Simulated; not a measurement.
**C_i (6-fold void) in C (Fd-3m), charge −1**

Wanted: the geometry of C_i (6-fold void) at charge −1 in C (Fd-3m), and the states that it brings. We take a cell of 128 host atoms with 1 C put in.

Method: plane-wave PAW DFT, PBEsol; relaxation and single points of a defect supercell at fixed charge in a uniform background.

## (1) The starting structure

The cell holds 129 atoms: 129 C. Cell: a = 10.052 Å, b = 10.052 Å, c = 10.052 Å, α = 60.0°, β = 60.0°, γ = 60.0°. It derives from C (space group Fd-3m). Nearest the centre at fractional (0.531, 0.156, 0.656): C129 at 0.00 Å, C72 at 1.47 Å, C71 at 1.47 Å, C77 at 1.47 Å, C79 at 1.47 Å, C78 at 1.47 Å, C70 at 1.47 Å, C46 at 2.31 Å. The cell carries charge −1.

Screening for the image-charge correction: ε∞ = 5.87, ε0 = 5.87, from a response run on this crystal (DFPT, PBEsol) at that run's own cell.

The cell's shortest repeat is 10.1 Å.

The total moment is held at 1 μB.

## (2) Relaxing the atoms, PBEsol

Random displacements of about 0.05 Å break the site symmetry at the start, so that the relaxation can reach a distorted minimum if there is one. Forces are taken at one point at (¼, ¼, ¼). The cell holds 1 electron more than the neutral one, with a uniform background that keeps it neutral on the whole. The electron count is odd, so at least one spin is unpaired; this run locks the moment at 1 μB.

The input, qm1_M1.relax/input.yaml:

```yaml
crystal:
  lattice:
    - [0.0, 1.77688093, 1.77688093]
    - [1.77688093, 0.0, 1.77688093]
    - [1.77688093, 1.77688093, 0.0]
  atoms:
    - { symbol: C, position: [0.0, 0.0, 0.0] }
    - { symbol: C, position: [0.25, 0.25, 0.25] }
  supercell: [4, 4, 4]
  defects:
    - { interstitial: { symbol: C, position: [0.53125, 0.15625, 0.65625] } }
total_charge: -1
basis:
  ecutwfc: 420
  xc_grid: 2
hamiltonian:
  xc: pbesol
  pseudopotentials: { kind: paw, paw: { folder: soft_1 }, xc_functional: pbe }
kpoints:
  mp_grid: { grid: [1, 1, 1], shift: [0.25, 0.25, 0.25] }
magnetization:
  spin_polarized: true
  initial_magnetization: 1
  spin_locking: { lock_magnetization: hard }
scf:
  occupations: { method: fixed }
  max_iter: 60
output:
  forces: true
  charged_corrections: { epsilon: 5.87, static_epsilon: 5.87 }
relax:
  f_tol: 0.02
  max_steps: 80
  random_displacement: { amplitude: 0.05, seed: 7005 }
checkpoint:
  write: "../qm1_M1.relax.run"
  compress: false
  write_wavefunctions: true
  write_every: 100000
```

On the command line:

```
> dft run input.yaml --threads 4 --pin off --max-ram 15073MiB --backend cpu --events-out ev --progress --plain --runs-dir out
```

Numbers of over 12 decimals in the logs are rounded to 6 here.

Log:

```text
[... repeated set-up lines and file paths are left out, and long positions are rounded to six places ...]
Engine: dft, aarch64-unknown-linux-gnu
Pseudopotentials: kind: paw
Pseudopotential: C, paw, valence charge 4, recommended cutoff 420 eV (normal), soft_1/C.paw
Functional definition: PBEsol
  exchange = pbesol_x
  correlation = pbesol_c
Crystal: 129 atoms, lattice volume = 718.100 Å³
Basis set: ecut = 420 eV, 14163 PW (Γ), exchange–correlation on 144×144×144 points (8 copies of the dense FFT grid, shifted against one another)
Bands: 388, of which v1, the nominal top of the filled ones, is band 259 counted from 1 (258 counted from 0)
Symmetry: 1 space group operations
k-points: 1
Non-local potential: C, projectors of the file, l = 0: 2, l = 1: 2, l = 2: 1
PAW form: soft (Blöchl's): semilocal exchange-correlation on the pseudo side does not see the compensation charge
PAW frozen core: C, regenerated for the run's functional, and the local potential with it (the file was generated under x = pbe(κ = 0.804, μ = 0.219515), c = pbe(β = 0.066725))
PAW one-centre angular grid: C, 110 points (default); XC on 64 Gauss nodes
Initial density: superposition of atomic densities (chi_scale 0.1, normalization cell)
Starting moments: Σ|m| = 1 μB on 129 of 129 sites
Initial wavefunctions: pseudopotential atomic-orbital guess
Functional: x = pbesol(κ = 0.804, μ = 0.123457), c = pbesol(β = 0.046)
SCF iter   1: F=—  HF=-31809.513488 eV  |F-HF|=—  |Δ(HF+E_count)|=         —  Δρ=7.05e-2 (↑7.05e-2 ↓7.02e-2)  dr2=1.02e2  dr2_m=6.61e-2  M=1.000 μB ∫|m|=1.001 μB  β_m=0.30  ethr=3.10e-3  ⟨swp⟩=5.0  Hψ=2632  notcnv=0  defer=242
preconditioner: auto → Resta (q_TF=auto, 2.583 Å⁻¹)  ε∞=4.3  [insulator: Δε(μ)=0.308 eV  Ē_g=17.272 eV  n_scr=180 (ndim 8)  ℏωp=31.5 eV  f_vac=0.000  ε∞_Penn≈4.3]
spin=Collinear: Resta preconditioning applied to the charge; magnetization (m = ρ↑ − ρ↓) channel mixes plain (no charge-response kernel on spin).
SCF iter   2: F=—  HF=-31791.166371 eV  |F-HF|=—  |Δ(HF+E_count)|=    1.83e1  Δρ=5.08e-2 (↑5.08e-2 ↓5.08e-2)  dr2=5.31e1  dr2_m=2.81e-2  M=1.000 μB ∫|m|=1.007 μB  β_m=0.65  ethr=3.10e-3  ⟨swp⟩=4.0  Hψ=1322  notcnv=0  defer=249
SCF iter   3: F=—  HF=-31770.686288 eV  |F-HF|=—  |Δ(HF+E_count)|=    2.05e1  Δρ=4.21e-3 (↑4.21e-3 ↓4.18e-3)  dr2=3.50e-1  dr2_m=2.64e-4  M=1.000 μB ∫|m|=1.059 μB  β_m=0.67  ethr=3.10e-3  ⟨swp⟩=3.0  Hψ=1076  notcnv=0  defer=252
SCF iter   4: F=—  HF=-31770.761812 eV  |F-HF|=—  |Δ(HF+E_count)|=   7.55e-2  Δρ=1.86e-3 (↑1.86e-3 ↓1.84e-3)  dr2=4.51e-2  dr2_m=5.11e-5  M=1.000 μB ∫|m|=1.067 μB  β_m=0.84  ethr=6.77e-5  ⟨swp⟩=3.0  Hψ=1316  notcnv=0  defer=255
SCF iter   5: F=—  HF=-31770.800044 eV  |F-HF|=—  |Δ(HF+E_count)|=   3.82e-2  Δρ=3.20e-4 (↑3.20e-4 ↓2.87e-4)  dr2=4.76e-3  dr2_m=9.49e-6  M=1.000 μB ∫|m|=1.070 μB  β_m=0.79  ethr=8.72e-6  ⟨swp⟩=3.0  Hψ=1064  notcnv=0  defer=255
SCF iter   6: F=—  HF=-31770.799408 eV  |F-HF|=—  |Δ(HF+E_count)|=   6.37e-4  Δρ=1.12e-4 (↑1.12e-4 ↓1.06e-4)  dr2=6.72e-4  dr2_m=1.09e-6  M=1.000 μB ∫|m|=1.071 μB  β_m=0.70  ethr=9.20e-7  ⟨swp⟩=2.0  Hψ=984  notcnv=0  defer=255
SCF iter   7: F=—  HF=-31770.799367 eV  |F-HF|=—  |Δ(HF+E_count)|=   4.13e-5  Δρ=3.45e-5 (↑3.45e-5 ↓3.30e-5)  dr2=1.54e-5  dr2_m=8.07e-8  M=1.000 μB ∫|m|=1.071 μB  β_m=0.78  ethr=1.30e-7  ⟨swp⟩=3.0  Hψ=852  notcnv=0  defer=255
SCF iter   8: F=-31770.799382 eV  HF=-31770.799382 eV  |F-HF|=1.89e-7  |Δ(HF+E_count)|=   1.52e-5  Δρ=1.02e-5 (↑9.90e-6 ↓1.02e-5)  dr2=1.66e-6  dr2_m=1.14e-8  M=1.000 μB ∫|m|=1.071 μB  ethr=1.93e-9  ⟨swp⟩=3.0  Hψ=1818  notcnv=0
SCF 1 converged in 8 iterations: F = -31770.799382 eV  dr2 = 1.66e-6
  greatest PAW one-centre occupation: 0.745 electrons in one spin orbital (limit 2), on the C atom at site 128 (counted from 0), in its partial waves of l = 0
relax step   1: F+E_penalty+E_count = -31770.79938203 eV  Δ(F+E_penalty+E_count) = +0.000e0 eV  max|allowed force component| = 8.940e0 eV/Å  Δτ_max = 0.0000 Å  (8 SCF iters, dr2 threshold 1.00e-5 eV, accepted)
[... the SCF cycles and remarks between the steps are left out from here to the last step ...]
relax step   2: F+E_penalty+E_count = -31778.37037223 eV  Δ(F+E_penalty+E_count) = -7.571e0 eV  max|allowed force component| = 5.193e0 eV/Å  Δτ_max = 0.0725 Å  (5 SCF iters, dr2 threshold 1.00e-4 eV, accepted)
relax step   3: F+E_penalty+E_count = -31782.49070982 eV  Δ(F+E_penalty+E_count) = -4.120e0 eV  max|allowed force component| = 8.656e0 eV/Å  Δτ_max = 0.2000 Å  (9 SCF iters, dr2 threshold 1.00e-4 eV, accepted)
relax step   4: F+E_penalty+E_count = -31784.27653756 eV  Δ(F+E_penalty+E_count) = -1.786e0 eV  max|allowed force component| = 7.788e0 eV/Å  Δτ_max = 0.1948 Å  (7 SCF iters, dr2 threshold 1.00e-4 eV, accepted)
relax step   5: F+E_penalty+E_count = -31785.91235586 eV  Δ(F+E_penalty+E_count) = -1.636e0 eV  max|allowed force component| = 4.425e0 eV/Å  Δτ_max = 0.1944 Å  (6 SCF iters, dr2 threshold 1.00e-4 eV, accepted)
relax step   6: F+E_penalty+E_count = -31787.80910892 eV  Δ(F+E_penalty+E_count) = -1.897e0 eV  max|allowed force component| = 2.385e0 eV/Å  Δτ_max = 0.2000 Å  (9 SCF iters, dr2 threshold 1.00e-4 eV, accepted)
relax step   7: F+E_penalty+E_count = -31788.03134483 eV  Δ(F+E_penalty+E_count) = -2.222e-1 eV  max|allowed force component| = 1.112e0 eV/Å  Δτ_max = 0.1929 Å  (21 SCF iters, dr2 threshold 1.00e-4 eV, accepted)
relax step   8: F+E_penalty+E_count = -31788.22481997 eV  Δ(F+E_penalty+E_count) = -1.935e-1 eV  max|allowed force component| = 6.651e-1 eV/Å  Δτ_max = 0.1499 Å  (8 SCF iters, dr2 threshold 1.00e-4 eV, accepted)
relax step   9: F+E_penalty+E_count = -31788.24601848 eV  Δ(F+E_penalty+E_count) = -2.120e-2 eV  max|allowed force component| = 7.430e-1 eV/Å  Δτ_max = 0.0321 Å  (7 SCF iters, dr2 threshold 9.62e-5 eV, accepted)
relax step  10: F+E_penalty+E_count = -31788.25224001 eV  Δ(F+E_penalty+E_count) = -6.222e-3 eV  max|allowed force component| = 1.716e-1 eV/Å  Δτ_max = 0.0199 Å  (6 SCF iters, dr2 threshold 1.00e-4 eV, accepted)
relax step  11: F+E_penalty+E_count = -31788.23519421 eV  Δ(F+E_penalty+E_count) = +1.705e-2 eV  max|allowed force component| = 4.691e-1 eV/Å  Δτ_max = 0.0282 Å  (8 SCF iters, dr2 threshold 1.84e-6 eV, rejected (line search))
relax step  12: F+E_penalty+E_count = -31788.25870898 eV  Δ(F+E_penalty+E_count) = -6.469e-3 eV  max|allowed force component| = 3.790e-2 eV/Å  Δτ_max = 0.0074 Å  (10 SCF iters, accepted)
SCF iter   1: F=—  HF=-31788.259580 eV  |F-HF|=—  |Δ(HF+E_count)|=         —  Δρ=9.25e-5 (↑9.25e-5 ↓8.26e-5)  dr2=1.21e-4  dr2_m=3.93e-6  M=1.000 μB ∫|m|=1.094 μB  β_m=0.30  ethr=2.22e-7  ⟨swp⟩=5.0  Hψ=1466  notcnv=0  defer=255
SCF iter   2: F=—  HF=-31788.259564 eV  |F-HF|=—  |Δ(HF+E_count)|=   1.62e-5  Δρ=6.53e-5 (↑6.53e-5 ↓5.60e-5)  dr2=5.51e-5  dr2_m=1.65e-6  M=1.000 μB ∫|m|=1.094 μB  β_m=0.59  ethr=2.34e-8  ⟨swp⟩=2.0  Hψ=799  notcnv=0  defer=242
SCF iter   3: F=—  HF=-31788.258834 eV  |F-HF|=—  |Δ(HF+E_count)|=   7.31e-4  Δρ=3.95e-5 (↑1.29e-5 ↓3.95e-5)  dr2=2.05e-5  dr2_m=1.78e-6  M=1.000 μB ∫|m|=1.094 μB  β_m=0.48  ethr=1.07e-8  ⟨swp⟩=3.0  Hψ=977  notcnv=0  defer=242
SCF iter   4: F=—  HF=-31788.258832 eV  |F-HF|=—  |Δ(HF+E_count)|=   2.10e-6  Δρ=4.40e-6 (↑3.98e-6 ↓4.40e-6)  dr2=3.12e-7  dr2_m=7.77e-9  M=1.000 μB ∫|m|=1.094 μB  β_m=0.63  ethr=3.96e-9  ⟨swp⟩=2.5  Hψ=733  notcnv=0  defer=242
iter 5 did not close the SCF: its close was put off for a magnetic moment that had not settled (scf_convergence_deferred on its scf_iter line)
SCF iter   5: F=-31788.258832 eV  HF=-31788.258832 eV  |F-HF|=3.03e-9  |Δ(HF+E_count)|=   7.88e-9  Δρ=1.26e-6 (↑1.19e-6 ↓1.26e-6)  dr2=2.21e-8  dr2_m=8.29e-10  M=1.000 μB ∫|m|=1.094 μB  β_m=0.72  ethr=1.93e-11  ⟨swp⟩=4.0  Hψ=1857  notcnv=0
iter 6 did not close the SCF: its close was put off for a magnetic moment that had not settled (scf_convergence_deferred on its scf_iter line)
SCF iter   6: F=-31788.258832 eV  HF=-31788.258832 eV  |F-HF|=1.46e-9  |Δ(HF+E_count)|=   1.64e-9  Δρ=7.06e-7 (↑2.43e-7 ↓7.06e-7)  dr2=4.09e-9  dr2_m=9.34e-10  M=1.000 μB ∫|m|=1.094 μB  β_m=0.80  ethr=4.28e-12  ⟨swp⟩=1.0  Hψ=1699  notcnv=0
SCF iter   7: F=-31788.258832 eV  HF=-31788.258832 eV  |F-HF|=8.19e-10  |Δ(HF+E_count)|=  5.09e-10  Δρ=4.24e-7 (↑7.15e-8 ↓4.24e-7)  dr2=1.52e-9  dr2_m=3.45e-10  M=1.000 μB ∫|m|=1.094 μB  ethr=1.00e-12  ⟨swp⟩=1.0  Hψ=1577  notcnv=0
SCF 13 converged in 7 iterations: F = -31788.258832 eV  dr2 = 1.52e-9
relax step  13: F+E_penalty+E_count = -31788.25883151 eV  Δ(F+E_penalty+E_count) = -1.225e-4 eV  max|allowed force component| = 1.795e-2 eV/Å  Δτ_max = 0.0014 Å  (7 SCF iters, accepted)
NSCF: frozen V_eff on 1 k-points
the band table was solved once a step of the walk had ended and its energy, with any forces and stress, was formed, with the checks that follow a solve (3572 applications of the Hamiltonian). They found nothing against the state; [...]
SCF converged after 7 iterations
Stability checked in part: among states of this total moment the steps that led to this state did not find it unstable. No probe was made; neither looks for a lower state of another moment (fixed_total_moment; see scf.lower_state_search)
Magnetization: 1.0000 μB (259.0000 up, 258.0000 down)
Absolute magnetization: 1.0954 μB (∫|ρ↑−ρ↓|, with the PAW one-centre terms)
Spin contamination: 0.0056 ħ² per cell (⟨S²⟩ above its minimum at these occupations)
Per-site moments (μB) at R_I (Å): [(1.4964139890514216e-5, 0.634257), (2.4090266913924995e-5, 0.633187), (-7.040068808700895e-5, 0.633187), [... 126 left out ...]
Free energy (F): -31788.258832 eV
Harris-Foulkes:  -31788.258832 eV  (|F-HF|=8.19e-10)
Internal energy: -31788.258832 eV  (E = F + TS)
E sigma→0 (E₀):  -31788.258832 eV
Fermi energy:    16.506753 (↑ 16.287173, ↓ 16.506753) eV
--- Per-component energies (eV) ---
  E_band       = 2368.211987
  E_kinetic    = 11703.085856
  E_local      = -7085.465881  (includes V_loc(G=0)·N_el)
  E_nonlocal   = 2976.156371
  E_hartree    = 1704.351958
  E_xc         = -6147.101576
  E_vxc        = -7617.191286  (∫ρ·V_xc dr)
  E_paw        = -12402.237268  (= ΣΔE_a)
  E_vpaw       = -1017.079620  (= ΣTr[D̂ρ^β])
  E_aug_tail   = 0.002614  (compensation charges beyond the density's cutoff)
  E_ewald      = -22539.772868
  E_core_change = 2.721963  (= ΣΔE_core)
  E_smearing   = -0.000000  (= −TS)
  E_closure    = 0.000000  (closes the sum)
  E_deformation_potential = -21.978648  (in the stress; not in F)
  Σ components = -31788.258832   (vs F -31788.258832, Δ=0.00e0)
--- Forces (eV/Å), atoms counted from 1 ---
  atom   1  C     -0.00063131    -0.00051031    -0.00087160
  atom   2  C      0.00126118    -0.00056804    -0.00007017
  [... 37 atoms left out ...]
  atom  40  C      0.00109972    -0.00079469    -0.00062325
  [... 5 atoms left out ...]
  atom  46  C      0.00047337     0.00357062     0.00436032
  atom  47  C     -0.00075123    -0.00050102    -0.00380929
  [... 22 atoms left out ...]
  atom  70  C      0.00142297    -0.00034050     0.00272419
  atom  71  C     -0.00117091    -0.00085173    -0.00173077
  atom  72  C      0.00125104     0.00019337     0.00009747
  [... 4 atoms left out ...]
  atom  77  C      0.00392368     0.00341426    -0.00024585
  atom  78  C     -0.00586993    -0.00220736    -0.00184661
  atom  79  C     -0.00600650     0.00045655    -0.00102716
  [... 49 atoms left out ...]
  atom 129  C      0.00356276    -0.01795265    -0.00005299
  max |Σ_I F_I| component: 3.39e-5 eV/Å
--- Charged-cell corrections in eV (Makov–Payne, q = -1.000 e, ε = 5.870) ---
  F (periodic)     = -31788.258832  (uncorrected; the corrections below are reported, never added to it)
  E_corr1          = +0.395605  (monopole, q²α_M/2εL)
  F Makov-Payne    = -31787.863227  (F + E_corr1; no measured alignment; for a localised charge, not one spread in a band: unchecked)
  no potential alignment in this run, which stands beside a crystal: run the host's input off dft write-host-input, and read the two finished runs by dft place-levels (neither reads a slab, a wire or a sheet, whose cell leaves a vacuum)
--- Band table (eV) ---
  k-point 0 ↑: bands = ["-8.0473", "-7.1830", "-6.6128", "-6.6098", [... 380 left out ...] "24.5346", "24.5580", "24.5698", "24.6024"]
  k-point 0 ↓: bands = ["-8.0373", "-7.1725", "-6.6073", "-6.5990", [... 380 left out ...] "24.5401", "24.5643", "24.5785", "24.6091"]
--- Relaxed structure (13 steps of the walk, 12 accepted, 0 SCFs on fresh bases) ---
  F+E_penalty+E_count = -31788.25883151 eV   max|allowed force component| = 1.795e-2 eV/Å
  atoms:
    - { symbol: C, position: [-0.001207, -0.001642, 0.000948] }
    - { symbol: C, position: [0.061012, 0.060431, 0.064386] }
    [... 37 atoms left out ...]
    - { symbol: C, position: [0.309522, 0.058106, 0.816098] }
    [... 5 atoms left out ...]
    - { symbol: C, position: [0.305945, 0.305601, 0.565946] }
    - { symbol: C, position: [0.243806, 0.245642, 0.755150] }
    [... 22 atoms left out ...]
    - { symbol: C, position: [0.559018, 0.049947, 0.565943] }
    - { symbol: C, position: [0.497010, -0.007679, 0.754956] }
    - { symbol: C, position: [0.556878, 0.054354, 0.822518] }
    [... 4 atoms left out ...]
    - { symbol: C, position: [0.488139, 0.228821, 0.509958] }
    - { symbol: C, position: [0.607595, 0.356437, 0.518449] }
    - { symbol: C, position: [0.480528, 0.236167, 0.772721] }
    [... 49 atoms left out ...]
    - { symbol: C, position: [0.516930, 0.265309, 0.608790] }
```

It took 8.1 min on 4 threads of Arm Neoverse V1, shared host; peak memory 3.3 GiB.

Step by step:

```
step  energy less that of the first step (eV)  largest force component (eV/Å)
   1                                   0.0000                          8.9397
   2                                  -7.5710                          5.1926
   3                                 -11.6913                          8.6564
   4                                 -13.4772                          7.7881
   5                                 -15.1130                          4.4253
   6                                 -17.0097                          2.3850
   7                                 -17.2320                          1.1124
   8                                 -17.4254                          0.6651
   9                                 -17.4466                          0.7430
  10                                 -17.4529                          0.1716
  11                                 -17.4358                          0.4691
  12                                 -17.4593                          0.0379
  13                                 -17.4594                          0.0180
```

Relaxation step 11 was tried and not accepted.

The atoms that moved most (Å, from the sites as typed, ahead of the random displacement, the mean shift of all atoms taken out):

```
atom      dx      dy      dz  length
C129   0.440  -0.439   0.676   0.918
 C78   0.002   0.007   0.635   0.635
 C77  -0.077  -0.014  -0.232   0.245
 C79   0.066   0.023  -0.234   0.244
 C85   0.068  -0.016   0.213   0.224
C109  -0.074   0.020   0.210   0.224
 C70  -0.062   0.000  -0.112   0.128
 C48   0.054   0.008  -0.110   0.123
```

The largest force component ends at 0.0180 eV/Å, within the tolerance of 0.02 eV/Å. The energy fell by 17.46 eV, counted from the randomly displaced start.

Neighbours of C129 at the end:

```
atom  distance (Å)
 C78         1.292
 C79         1.399
 C77         1.401
 C46         2.174
 C72         2.175
C109         2.195
 C85         2.200
 C48         2.209
 C70         2.210
```

Among the bonds that opened: C78–C77 1.54 to 2.20 Å; C78–C79 1.54 to 2.19 Å.

(Part 1 of 2 ends here.)

[Logs are printed without paths, hosts, clocks, repeated set-up lines and the standing remarks that a program may print on its own settings, such as how far it seeks lower states.]

[Hosts, paths, dates, database ids (printed as entryN), source tags and the programs' standing remarks are cut or masked in the printed files.]

[A defect's name tells the site on which it was built; relaxed atoms can leave that site.]

[For some hosts the program warned that the k-mesh of the response run may be too coarse for force constants and the static dielectric constant; such warnings are not shown here.]
